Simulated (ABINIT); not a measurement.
# Beyond one shot: Mg2Si (Fm-3m), part 3 of 3

Wanted: G0W0 and self-consistent gaps of Mg2Si (Fm-3m), with the cost of the cycles.

ABINIT 10.8.3; PBE and many-body steps on it, plane waves. Known limits of the many-body steps: not at the basis limit; mesh may overstate the screening; coarse k mesh.

So far. Step 11 (QSGW, cycle 3): Against the cycle before, the gap moves by +0.001 eV.

**14. QSGW, cycle 4**

This step: QSGW on PBE, plane waves, norm-conserving pseudopotentials.

Contents of run.abi:

```
acell 3*1.0 Angstrom
rprim 
  -0.000000000000 3.175000000000 3.175000000000
  3.175000000000 -0.000000000000 3.175000000000
  3.175000000000 3.175000000000 -0.000000000000
ntypat 2
znucl 12 14
natom 3
typat 1 1 2
xred 
  0.250000000000 0.250000000000 0.250000000000
  0.750000000000 0.750000000000 0.750000000000
  0.000000000000 0.000000000000 0.000000000000
pp_dirpath "pseudos"
pseudos "Mg.upf, Si.upf"
ecut 38
ngkpt 4 4 4
nshiftk 1
shiftk 0 0 0
kptopt 1
chksymbreak 0
istwfk *1
occopt 1
irdwfk 1
optdriver 4
nband 157
gwcalctyp 28
ecutsigx 38
symsigma 0
nkptgw 8
kptgw 
  0.0000000000 0.0000000000 0.0000000000
  0.2500000000 0.0000000000 0.0000000000
  0.5000000000 0.0000000000 0.0000000000
  0.2500000000 0.2500000000 0.0000000000
  0.5000000000 0.2500000000 0.0000000000
  -0.2500000000 0.2500000000 0.0000000000
  0.5000000000 0.5000000000 0.0000000000
  -0.2500000000 0.5000000000 0.2500000000
bdgw 
  9 18
  9 18
  9 18
  9 18
  9 18
  9 18
  9 18
  9 18
ecuteps 6
irdscr 1
ppmodel 1
irdqps 1
rhoqpmix 0.3
indata_prefix "in"
outdata_prefix "out"
tmpdata_prefix "tmp"
```

On the command line:

```bash
OMP_NUM_THREADS=1 mpirun -n 4 abinit run.abi > log
```

Output:

```text
.Version 10.8.3 of ABINIT. v10.8.2 released Aug 2026.

 Symmetries : space group Fm -3 m (#225); Bravais cF (face-center cubic)
[... echo of the input left out ...]
== DATASET  1 ==================================================================
-   mpi_nproc: 4, omp_nthreads: 1 (-1 if OMP is not activated)

--- !DatasetInfo
iteration_state: {dtset: 1, }
dimensions: {natom: 3, nkpt: 8, mband: 157, nsppol: 1, nspinor: 1, nspden: 1, mpw: 4909, }
cutoff_energies: {ecut:  38.0, pawecutdg:  -1.0, }
[...]
.  kptgw no:  3; Maximum DeltaE = (   0.020  -0.000) for band index:  1
[...]
.  kptgw no:  7; Maximum DeltaE = (   0.012   0.000) for band index:  1
.  kptgw no:  8; Maximum DeltaE = (   0.015   0.000) for band index:  1

== END DATASET(S) ==============================================================
================================================================================

 -outvars: echo values of variables after computation  --------
           etotal      0.0000000000E+00
            nband         157
             nkpt           8
          spgroup         225
 [... the other variables as echoed above ...]

 Calculation completed.
```

Elapsed: 8.1 min, on 4 MPI ranks of Intel Xeon 6975P-C (Granite Rapids), shared host; peak memory 1.9 GiB.

This step gave:

```
quasiparticle gap on the mesh                         : 0.774 eV
gap of the density functional on the mesh             : 0.2028 eV
k of the valence top                                  : 0, 0, 0
k of the conduction bottom                            : 0.5, 0.5, 0
least direct quasiparticle gap on the computed points : 2.554 eV
```

Against the cycle before, the gap moves by −0.029 eV.

**15. Screening, 4×4×4 mesh, 157 bands, screening to 163.3 eV**

This step: RPA screening on PBE, plane waves, norm-conserving pseudopotentials.

Contents of run.abi:

```
acell 3*1.0 Angstrom
rprim 
  -0.000000000000 3.175000000000 3.175000000000
  3.175000000000 -0.000000000000 3.175000000000
  3.175000000000 3.175000000000 -0.000000000000
ntypat 2
znucl 12 14
natom 3
typat 1 1 2
xred 
  0.250000000000 0.250000000000 0.250000000000
  0.750000000000 0.750000000000 0.750000000000
  0.000000000000 0.000000000000 0.000000000000
pp_dirpath "pseudos"
pseudos "Mg.upf, Si.upf"
ecut 38
ngkpt 4 4 4
nshiftk 1
shiftk 0 0 0
kptopt 1
chksymbreak 0
istwfk *1
occopt 1
irdwfk 1
optdriver 3
nband 157
ecuteps 6
inclvkb 2
awtr 1
symchi 1
gwcalctyp 28
mbpt_sciss 0.713 eV
nqptdm 1
qptdm 
  0 0 0
indata_prefix "in"
outdata_prefix "out"
tmpdata_prefix "tmp"
```

Output:

```text
.Version 10.8.3 of ABINIT. v10.8.2 released Aug 2026.

 Symmetries : space group Fm -3 m (#225); Bravais cF (face-center cubic)
[... echo of the input left out ...]
== DATASET  1 ==================================================================
-   mpi_nproc: 4, omp_nthreads: 1 (-1 if OMP is not activated)

--- !DatasetInfo
iteration_state: {dtset: 1, }
dimensions: {natom: 3, nkpt: 8, mband: 157, nsppol: 1, nspinor: 1, nspden: 1, mpw: 4909, }
cutoff_energies: {ecut:  38.0, pawecutdg:  -1.0, }
[...]
[... chi0 elements left out ...]
 For q-point:  0.000010 0.000020 0.000030
  dielectric constant =  21.9621
  dielectric constant without local fields =  24.5997

  Average fulfillment of the sum rule on Im[epsilon] for q-point    1 :     63.37  [%]
[... wings left out ...]
== END DATASET(S) ==============================================================
================================================================================

 -outvars: echo values of variables after computation  --------
           etotal      0.0000000000E+00
            nband         157
             nkpt           8
          spgroup         225
 [... the other variables as echoed above ...]

 Calculation completed.
```

Elapsed: 13 s, on 4 MPI ranks; peak memory 1.6 GiB.

This step gave:

```yaml
eps_infinity_with_local_fields_on_this_mesh_along_the_program_s_q_direction: 21.96
the_same_without_local_fields: 24.60
plasma_frequency: 22.74 eV
plane_waves_in_the_screening_matrix: 307
```

This screening uses the functional's bands under a rigid shift, the mean opening of the cycle before.

**16. Screening, 4×4×4 mesh, 157 bands, screening to 163.3 eV**

This step: RPA screening on PBE from quasiparticle energies and orbitals, plane waves, norm-conserving pseudopotentials.

Edit run.abi of step 15 so:

```diff
@@ -30,7 +30,13 @@
 symchi 1
+irdqps 1
 gwcalctyp 28
-mbpt_sciss 0.713 eV
-nqptdm 1
+nqptdm 7
 qptdm 
-  0 0 0
+  0.2500000000 0.0000000000 0.0000000000
+  0.5000000000 0.0000000000 0.0000000000
+  0.2500000000 0.2500000000 0.0000000000
+  0.5000000000 0.2500000000 0.0000000000
+  -0.2500000000 0.2500000000 0.0000000000
+  0.5000000000 0.5000000000 0.0000000000
+  -0.2500000000 0.5000000000 0.2500000000
 indata_prefix "in"
```

Contents of mrgscr.stdin:

```
2
merged
q0_SCR
out_SCR
1
```

On the command line:

```bash
OMP_NUM_THREADS=1 mpirun -n 4 abinit run.abi > log; mrgscr < mrgscr.stdin
```

Output:

```text
.Version 10.8.3 of ABINIT. v10.8.2 released Aug 2026.

 Symmetries : space group Fm -3 m (#225); Bravais cF (face-center cubic)
[... echo of the input left out ...]
== DATASET  1 ==================================================================
-   mpi_nproc: 4, omp_nthreads: 1 (-1 if OMP is not activated)

--- !DatasetInfo
iteration_state: {dtset: 1, }
dimensions: {natom: 3, nkpt: 8, mband: 157, nsppol: 1, nspinor: 1, nspden: 1, mpw: 4909, }
cutoff_energies: {ecut:  38.0, pawecutdg:  -1.0, }
[...]
q-point number  1        q = ( 0.250000, 0.000000, 0.000000) [r.l.u.]
--------------------------------------------------------------------------------
[... chi0 elements left out ...]
  Average fulfillment of the sum rule on Im[epsilon] for q-point    2 :     70.88  [%]

--------------------------------------------------------------------------------
  q-point number  2        q = ( 0.500000, 0.000000, 0.000000) [r.l.u.]
--------------------------------------------------------------------------------
[... chi0 elements left out ...]
  Average fulfillment of the sum rule on Im[epsilon] for q-point    3 :     67.31  [%]

 [... 5 further q-points ...]
```

The job ended after 73 s (4 MPI ranks; peak memory 1.6 GiB; 4.9 min of CPU time).

Numbers from this step:

| Item | Value |
| --- | --- |
| plasma frequency | 22.74 eV |
| plane waves in the screening matrix | 307 |

This screening reads the quasiparticle levels of the cycle before.

**17. QSGW, cycle 5**

This step: QSGW on PBE, plane waves, norm-conserving pseudopotentials.

Edit run.abi of step 16 so:

```diff
@@ -24,12 +24,10 @@
 irdwfk 1
-optdriver 3
+optdriver 4
 nband 157
-ecuteps 6
-inclvkb 2
-awtr 1
-symchi 1
-irdqps 1
 gwcalctyp 28
-nqptdm 7
-qptdm 
+ecutsigx 38
+symsigma 0
+nkptgw 8
+kptgw 
+  0.0000000000 0.0000000000 0.0000000000
   0.2500000000 0.0000000000 0.0000000000
@@ -41,2 +39,16 @@
   -0.2500000000 0.5000000000 0.2500000000
+bdgw 
+  9 18
+  9 18
+  9 18
+  9 18
+  9 18
+  9 18
+  9 18
+  9 18
+ecuteps 6
+irdscr 1
+ppmodel 1
+irdqps 1
+rhoqpmix 0.3
 indata_prefix "in"
```

On the command line:

```bash
OMP_NUM_THREADS=1 mpirun -n 4 abinit run.abi > log
```

Output:

```text
.Version 10.8.3 of ABINIT. v10.8.2 released Aug 2026.

 Symmetries : space group Fm -3 m (#225); Bravais cF (face-center cubic)
[... echo of the input left out ...]
== DATASET  1 ==================================================================
-   mpi_nproc: 4, omp_nthreads: 1 (-1 if OMP is not activated)

--- !DatasetInfo
iteration_state: {dtset: 1, }
dimensions: {natom: 3, nkpt: 8, mband: 157, nsppol: 1, nspinor: 1, nspden: 1, mpw: 4909, }
cutoff_energies: {ecut:  38.0, pawecutdg:  -1.0, }
[...]
.  kptgw no:  3; Maximum DeltaE = (   0.010   0.000) for band index:  1
[...]
.  kptgw no:  7; Maximum DeltaE = (   0.012  -0.002) for band index: 10
.  kptgw no:  8; Maximum DeltaE = (   0.006   0.001) for band index:  1

== END DATASET(S) ==============================================================
================================================================================

 -outvars: echo values of variables after computation  --------
           etotal      0.0000000000E+00
            nband         157
             nkpt           8
          spgroup         225
 [... the other variables as echoed above ...]

 Calculation completed.
```

Run time: 8.1 min. Hardware: 4 MPI ranks; peak memory 1.9 GiB.

Numbers from this step:

```yaml
quasiparticle_gap_on_the_mesh: 0.7560 eV
gap_of_the_density_functional_on_the_mesh: 0.2028 eV
k_of_the_valence_top: 0, 0, 0
k_of_the_conduction_bottom: 0.5, 0.5, 0
least_direct_quasiparticle_gap_on_the_computed_points: 2.544 eV
```

Against the cycle before, the gap moves by −0.018 eV.

**18. Screening, 4×4×4 mesh, 157 bands, screening to 163.3 eV**

This step: RPA screening on PBE, plane waves, norm-conserving pseudopotentials.

Contents of run.abi:

```
acell 3*1.0 Angstrom
rprim 
  -0.000000000000 3.175000000000 3.175000000000
  3.175000000000 -0.000000000000 3.175000000000
  3.175000000000 3.175000000000 -0.000000000000
ntypat 2
znucl 12 14
natom 3
typat 1 1 2
xred 
  0.250000000000 0.250000000000 0.250000000000
  0.750000000000 0.750000000000 0.750000000000
  0.000000000000 0.000000000000 0.000000000000
pp_dirpath "pseudos"
pseudos "Mg.upf, Si.upf"
ecut 38
ngkpt 4 4 4
nshiftk 1
shiftk 0 0 0
kptopt 1
chksymbreak 0
istwfk *1
occopt 1
irdwfk 1
optdriver 3
nband 157
ecuteps 6
inclvkb 2
awtr 1
symchi 1
gwcalctyp 28
mbpt_sciss 0.701 eV
nqptdm 1
qptdm 
  0 0 0
indata_prefix "in"
outdata_prefix "out"
tmpdata_prefix "tmp"
```

Output:

```text
.Version 10.8.3 of ABINIT. v10.8.2 released Aug 2026.

 Symmetries : space group Fm -3 m (#225); Bravais cF (face-center cubic)
[... echo of the input left out ...]
== DATASET  1 ==================================================================
-   mpi_nproc: 4, omp_nthreads: 1 (-1 if OMP is not activated)

--- !DatasetInfo
iteration_state: {dtset: 1, }
dimensions: {natom: 3, nkpt: 8, mband: 157, nsppol: 1, nspinor: 1, nspden: 1, mpw: 4909, }
cutoff_energies: {ecut:  38.0, pawecutdg:  -1.0, }
[...]
[... chi0 elements left out ...]
 For q-point:  0.000010 0.000020 0.000030
  dielectric constant =  22.0376
  dielectric constant without local fields =  24.6903

  Average fulfillment of the sum rule on Im[epsilon] for q-point    1 :     63.35  [%]
[... wings left out ...]
== END DATASET(S) ==============================================================
================================================================================

 -outvars: echo values of variables after computation  --------
           etotal      0.0000000000E+00
            nband         157
             nkpt           8
          spgroup         225
 [... the other variables as echoed above ...]

 Calculation completed.
```

It took 15 s on 4 MPI ranks; peak memory 1.5 GiB; 59 s of CPU time.

This step gave:

* ε∞ with local fields, on this mesh, along the program's q direction: 22.04
* the same without local fields: 24.69
* plasma frequency: 22.74 eV
* plane waves in the screening matrix: 307

This screening uses the functional's bands under a rigid shift, the mean opening of the cycle before.

**19. Screening, 4×4×4 mesh, 157 bands, screening to 163.3 eV**

This step: RPA screening on PBE from quasiparticle energies and orbitals, plane waves, norm-conserving pseudopotentials.

Edit run.abi of step 18 so:

```diff
@@ -30,7 +30,13 @@
 symchi 1
+irdqps 1
 gwcalctyp 28
-mbpt_sciss 0.701 eV
-nqptdm 1
+nqptdm 7
 qptdm 
-  0 0 0
+  0.2500000000 0.0000000000 0.0000000000
+  0.5000000000 0.0000000000 0.0000000000
+  0.2500000000 0.2500000000 0.0000000000
+  0.5000000000 0.2500000000 0.0000000000
+  -0.2500000000 0.2500000000 0.0000000000
+  0.5000000000 0.5000000000 0.0000000000
+  -0.2500000000 0.5000000000 0.2500000000
 indata_prefix "in"
```

mrgscr.stdin is that of step 16.

On the command line:

```bash
OMP_NUM_THREADS=1 mpirun -n 4 abinit run.abi > log; mrgscr < mrgscr.stdin
```

Output:

```text
.Version 10.8.3 of ABINIT. v10.8.2 released Aug 2026.

 Symmetries : space group Fm -3 m (#225); Bravais cF (face-center cubic)
[... echo of the input left out ...]
== DATASET  1 ==================================================================
-   mpi_nproc: 4, omp_nthreads: 1 (-1 if OMP is not activated)

--- !DatasetInfo
iteration_state: {dtset: 1, }
dimensions: {natom: 3, nkpt: 8, mband: 157, nsppol: 1, nspinor: 1, nspden: 1, mpw: 4909, }
cutoff_energies: {ecut:  38.0, pawecutdg:  -1.0, }
[...]
q-point number  1        q = ( 0.250000, 0.000000, 0.000000) [r.l.u.]
--------------------------------------------------------------------------------
[... chi0 elements left out ...]
  Average fulfillment of the sum rule on Im[epsilon] for q-point    2 :     70.86  [%]

--------------------------------------------------------------------------------
  q-point number  2        q = ( 0.500000, 0.000000, 0.000000) [r.l.u.]
--------------------------------------------------------------------------------
[... chi0 elements left out ...]
  Average fulfillment of the sum rule on Im[epsilon] for q-point    3 :     67.29  [%]

 [... 5 further q-points ...]
```

Run time: 75 s. Hardware: 4 MPI ranks; peak memory 1.6 GiB.

Numbers from this step:

```yaml
plasma_frequency: 22.74 eV
plane_waves_in_the_screening_matrix: 307
```

This screening reads the quasiparticle levels of the cycle before.

**20. QSGW, cycle 6**

This step: QSGW on PBE, plane waves, norm-conserving pseudopotentials.

Edit run.abi of step 19 so:

```diff
@@ -24,12 +24,10 @@
 irdwfk 1
-optdriver 3
+optdriver 4
 nband 157
-ecuteps 6
-inclvkb 2
-awtr 1
-symchi 1
-irdqps 1
 gwcalctyp 28
-nqptdm 7
-qptdm 
+ecutsigx 38
+symsigma 0
+nkptgw 8
+kptgw 
+  0.0000000000 0.0000000000 0.0000000000
   0.2500000000 0.0000000000 0.0000000000
@@ -41,2 +39,16 @@
   -0.2500000000 0.5000000000 0.2500000000
+bdgw 
+  9 18
+  9 18
+  9 18
+  9 18
+  9 18
+  9 18
+  9 18
+  9 18
+ecuteps 6
+irdscr 1
+ppmodel 1
+irdqps 1
+rhoqpmix 0.3
 indata_prefix "in"
```

On the command line:

```bash
OMP_NUM_THREADS=1 mpirun -n 4 abinit run.abi > log
```

Output:

```text
.Version 10.8.3 of ABINIT. v10.8.2 released Aug 2026.

 Symmetries : space group Fm -3 m (#225); Bravais cF (face-center cubic)
[... echo of the input left out ...]
== DATASET  1 ==================================================================
-   mpi_nproc: 4, omp_nthreads: 1 (-1 if OMP is not activated)

--- !DatasetInfo
iteration_state: {dtset: 1, }
dimensions: {natom: 3, nkpt: 8, mband: 157, nsppol: 1, nspinor: 1, nspden: 1, mpw: 4909, }
cutoff_energies: {ecut:  38.0, pawecutdg:  -1.0, }
[...]
.  kptgw no:  3; Maximum DeltaE = (   0.005  -0.000) for band index:  1
[...]
.  kptgw no:  7; Maximum DeltaE = (   0.005  -0.001) for band index:  1
.  kptgw no:  8; Maximum DeltaE = (   0.005  -0.000) for band index:  1

== END DATASET(S) ==============================================================
================================================================================

 -outvars: echo values of variables after computation  --------
           etotal      0.0000000000E+00
            nband         157
             nkpt           8
          spgroup         225
 [... the other variables as echoed above ...]

 Calculation completed.
```

The job ended after 8.4 min (4 MPI ranks; peak memory 1.9 GiB).

This step gave:

```
quasiparticle gap on the mesh                         : 0.7470 eV
gap of the density functional on the mesh             : 0.2028 eV
k of the valence top                                  : 0, 0, 0
k of the conduction bottom                            : 0.5, 0.5, 0
least direct quasiparticle gap on the computed points : 2.535 eV
```

Against the cycle before, the gap moves by −0.009 eV.

**21. The runs together**

Times are wall times on 4 MPI ranks of Intel Xeon 6975P-C (Granite Rapids), shared host, good to a factor of about two. A run's time includes the screening step that it read.

```tsv
run	mesh	bands	screening cutoff (eV)	DFT gap (eV)	gap on the mesh (eV)	direct (eV)	ε∞ used	time
G0W0	4×4×4	157	163.3	0.203	0.625	2.341	27.71	1.9 min
QSGW, cycle 1	4×4×4	157	163.3	0.203	0.769	2.500	27.71	9.6 min
QSGW, cycle 2	4×4×4	157	163.3	0.203	0.802	2.554	22.22	9.5 min
QSGW, cycle 3	4×4×4	157	163.3	0.203	0.803	2.569	21.91	9.6 min
QSGW, cycle 4	4×4×4	157	163.3	0.203	0.774	2.554	21.85	9.6 min
QSGW, cycle 5	4×4×4	157	163.3	0.203	0.756	2.544	21.96	9.5 min
QSGW, cycle 6	4×4×4	157	163.3	0.203	0.747	2.535	22.04	9.9 min
```

**22. Outcome**

| Quantity | Value |
| --- | --- |
| G0W0 | 0.625 eV |
| QSGW, cycle 1 | 0.769 eV |
| QSGW, cycle 2 | 0.802 eV |
| QSGW, cycle 3 | 0.803 eV |
| QSGW, cycle 4 | 0.774 eV |
| QSGW, cycle 5 | 0.756 eV |
| QSGW, cycle 6 | 0.747 eV |
| known limits | not at the basis limit; mesh may overstate the screening; coarse k mesh |

What this shows: Only the bands that the input lists are updated; the others, empty or deep, keep the functional's energies or take a rigid shift. QSGW ends at 0.75 eV, +0.12 eV from G0W0, after 6 cycles that took 56 min beside the first screening; the last moved the gap by 0.009 eV. Bands and cutoff are finite, so the gap is not at the basis limit. The miss can reach some tenths of an eV and take either sign; the mesh is an error of its own. The 4×4×4 mesh is coarse for this cell, which bears on the long-range parts of exchange and screening. For the PBE start: The RPA ε∞ on this mesh reaches over 25; with a narrow direct gap a coarse mesh can overstate it, and the correction is then too small. In the updated screening the q = 0 part is built from Kohn-Sham bands under a rigid shift, the other q from the quasiparticle levels.

[Paths, hosts, dates, memory and timing lines, banners, echoed tables and standing remarks are left out of the program output.]

[Logs are printed without paths, hosts, clocks, repeated set-up lines and the standing remarks that a program may print on its own settings, such as how far it seeks lower states.]

[Runs of the session that timed out or met a known fault of the program may be left out.]

[Hosts, paths, dates, database ids (printed as entryN), source tags and the programs' standing remarks are cut or masked in the printed files.]

[G0W0 gaps are taken among the corrected bands and points alone; a level outside them can change the order at an edge.]

[Where the unnamed code stands beside ABINIT at settings called matched, ABINIT's density can come from a denser mesh and the files from another edition; pairs whose starting gaps differed by over 0.03 eV were left out, so agreement reads better than it is.]
